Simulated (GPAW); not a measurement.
**Quasiparticle gap of AlGaP2 (P-4m2) in GPAW**

Aim: the G0W0 gap of AlGaP2 (P-4m2) on LDA, step by step.

Main program and level: GPAW 26.7.0; LDA and many-body steps on it, plane waves.

This is a report of a sequence of runs, with most program output left out.

### 1. The starting structure

It takes space group P-4m2 (No. 115, tetragonal). Conventional cell: a = 3.865 Å, b = 3.865 Å, c = 5.456 Å, α = 90.00°, β = 90.00°, γ = 90.00°. Nearest to Al lie 4 P at 2.36 Å. Nearest to Ga lie 4 P at 2.37 Å. P has 2 Al at 2.36 Å and 2 Ga at 2.37 Å nearest. Farther neighbours are not listed.

The cell and positions are those that the Materials Project relaxed with its own functionals (PBE, PBE+U or r2SCAN), kept fixed.

### 2. Ground state

This step: GPAW 26.7.0; DFT, LDA, plane waves, PAW.

The ground-state density comes first.

Contents of run.py:

```python
import json
import numpy as np
from gpaw.mpi import world
from ase import Atoms
from gpaw import GPAW, PW, FermiDirac

atoms = Atoms(['Al', 'Ga', 'P', 'P'],
    cell=[[3.8654923400, 0.0000000000, 0.0000000000],
      [0.0000000000, 3.8654923400, 0.0000000000],
      [0.0000000000, 0.0000000000, 5.4556078100]],
    scaled_positions=[[0.5000000000, 0.5000000000, 0.5000000000],
      [0.0000000000, 0.0000000000, 0.0000000000],
      [0.0000000000, 0.5000000000, 0.2503912000],
      [0.5000000000, 0.0000000000, 0.7496088000]],
    pbc=(True, True, True))
calc = GPAW(mode=PW(450),
    xc='LDA',
    kpts={'size': (6, 6, 4), 'gamma': True},
    occupations=FermiDirac(0.001),
    nbands=-8,
    convergence={'density': 1e-6, 'bands': -3},
    maxiter=100,
    txt='gs.txt')
atoms.calc = calc
res = {'energy': atoms.get_potential_energy()}
kpts = calc.get_ibz_k_points()
res['kpts'] = kpts
res['eigenvalues'] = [calc.get_eigenvalues(kpt=k) for k in range(len(kpts))]
res['n_electrons'] = calc.get_number_of_electrons()
calc.write('gs.gpw')

if world.rank == 0:
    with open('result.json', 'w') as f:
        json.dump(res, f, default=lambda x: x.tolist())
```

The run is started by

```
mpirun -n 4 gpaw python run.py
```

Elapsed: 6 s, on 4 MPI ranks of Arm Neoverse V1, shared host; peak memory 0.63 GiB.

This step gave:

| Quantity | Value |
| --- | --- |
| total energy | -21.73 eV |
| gap | 1.490 eV |
| k of the valence top | 0, 0, 0 |
| k of the conduction bottom | 0.5, 0.5, 0 |
| least direct gap | 1.551 eV |

The gap is indirect, with the least direct gap 0.06 eV higher.

### 3. Empty states on the mesh, 4×4×2 mesh, 384 bands

The sums over transitions need many empty states on a uniform mesh; this step solves for them.

Contents of run.py:

```python
import json
import numpy as np
from gpaw.mpi import world
from gpaw import GPAW

calc = GPAW('gs.gpw').fixed_density(kpts={'size': (4, 4, 2), 'gamma': True},
    parallel={'domain': 1, 'band': 1},
    txt='nscf.txt')
calc.diagonalize_full_hamiltonian(nbands=384)
calc.write('full.gpw', mode='all')
res = {}
kpts = calc.get_ibz_k_points()
res['kpts'] = kpts
res['eigenvalues'] = [calc.get_eigenvalues(kpt=k) for k in range(len(kpts))]
res['n_electrons'] = calc.get_number_of_electrons()

if world.rank == 0:
    with open('result.json', 'w') as f:
        json.dump(res, f, default=lambda x: x.tolist())
```

The run is started by

```
mpirun -n 4 gpaw python run.py
```

It took 22 s on 4 MPI ranks; peak memory 1.7 GiB.

Numbers from this step:

```
gap                                                           : 1.490 eV
k of the valence top                                          : 0, 0, 0
k of the conduction bottom                                    : 0.5, 0.5, 0
least direct gap                                              : 1.551 eV
k points computed                                             : 12
lowest point of the top converged band, above the valence top : 148.2459 eV
```

On this mesh the gap is 1.490 eV.

### 4. Screening and self-energy, 4×4×2 mesh, 174 bands, screening to 96 eV

G0W0 replaces the xc potential by the self-energy, built once from these orbitals. Only a window of levels is corrected, while the sums run over the empty bands that the input names.

This step: G0W0 on LDA, plane waves, PAW.

Contents of run.py:

```python
import json
import numpy as np
from gpaw.mpi import world
from gpaw.response.g0w0 import G0W0

gw = G0W0('full.gpw',
    filename='gw',
    kpts=[0, 10],
    bands=(6, 10),
    ecut=96,
    nbands=174,
    integrate_gamma='WS',
    ppa=True)
gw.calculate()
res = {mode: {k: v for k, v in r.items() if k != 'sigma_eskwn'}
       for mode, r in gw.all_results.items()}

if world.rank == 0:
    with open('result.json', 'w') as f:
        json.dump(res, f, default=lambda x: x.tolist())
```

The run is started by

```
mpirun -n 4 gpaw python run.py
```

Elapsed: 33 s, on 4 MPI ranks; peak memory 1.3 GiB; 2.2 min of CPU time.

This step gave:

| Quantity | Value |
| --- | --- |
| G0W0 gap on the points computed | 2.107 eV |
| least direct G0W0 gap on the computed points | 2.166 eV |
| Z at the valence top | 0.7723 |
| Z at the conduction bottom | 0.7988 |
| starting gap on the mesh | 1.490 eV |
| k of the valence top | 0, 0, 0 |
| k of the conduction bottom | 0.5, 0.5, 0 |

The gap on the mesh goes from 1.49 eV to 2.11 eV, a correction of +0.62 eV.

Limits: finite bands, cutoff and mesh; no spin-orbit coupling; coarse k mesh. v1 is the top filled band, c1 the lowest empty one. The levels before and after the correction (eV, zero at the valence-band top of each column):

```
           conduction bottom  valence top
Kohn-Sham               1.49         0.00
     G0W0               2.11         0.00
```

```
                       level  energy (eV)
Kohn-Sham            Γ v2-v1        0.000
Kohn-Sham               Γ c1        1.551
Kohn-Sham               Γ c2        1.727
Kohn-Sham     (0.5 0.5 0) v2       -2.384
Kohn-Sham     (0.5 0.5 0) v1       -2.336
Kohn-Sham  (0.5 0.5 0) c1-c2        1.490
     G0W0            Γ v2-v1        0.000
     G0W0               Γ c1        2.166
     G0W0               Γ c2        2.723
     G0W0     (0.5 0.5 0) v2       -2.477
     G0W0     (0.5 0.5 0) v1       -2.501
     G0W0  (0.5 0.5 0) c1-c2        2.107
```

### 5. Where the time went

Times are wall times on 4 MPI ranks of Arm Neoverse V1, shared host, good to a factor of about two.

```
                     step  time  share  memory (GiB)
             ground state   6 s   10 %          0.63
 empty states on the mesh  22 s   36 %           1.7
screening and self-energy  33 s   54 %           1.3
```

### 6. Outcome

| Property | Result |
| --- | --- |
| LDA gap | 1.49 eV, indirect |
| G0W0 gap on the mesh | 2.11 eV |
| GW settings | 4×4×2 mesh, 174 bands, screening to 96 eV, Godby-Needs plasmon pole |
| known limits | not at the basis limit; no spin-orbit coupling; coarse k mesh |

In words: G0W0 moves the gap on the mesh from 1.49 eV to 2.11 eV (+0.62 eV), with Z of 0.77 and 0.80 at the edges. Only 2 of the mesh's irreducible points were corrected, so a valley elsewhere could overtake. Bands and cutoff are finite, so the gap is not at the basis limit. The miss can reach some tenths of an eV and take either sign; the mesh is an error of its own. These stock PAW sets were not made for GW; the filled d or f shell of Ga lies in the frozen core, which bears on start and correction. In the G0W0 run levels were corrected at 2 k points alone, so a gap called «on the mesh» is the least over those, and an edge elsewhere would be missed. The 4×4×2 mesh is coarse for this cell, which bears on the long-range parts of exchange and screening. The many-body steps are scalar-relativistic: spin-orbit coupling is not in them.

[Paths, hosts, dates, memory and timing lines, banners, echoed tables and standing remarks are left out of the program output.]

[Logs are printed without paths, hosts, clocks, repeated set-up lines and the standing remarks that a program may print on its own settings, such as how far it seeks lower states.]

[Runs of the session that timed out or met a known fault of the program may be left out.]

[Hosts, paths, dates, database ids (printed as entryN), source tags and the programs' standing remarks are cut or masked in the printed files.]
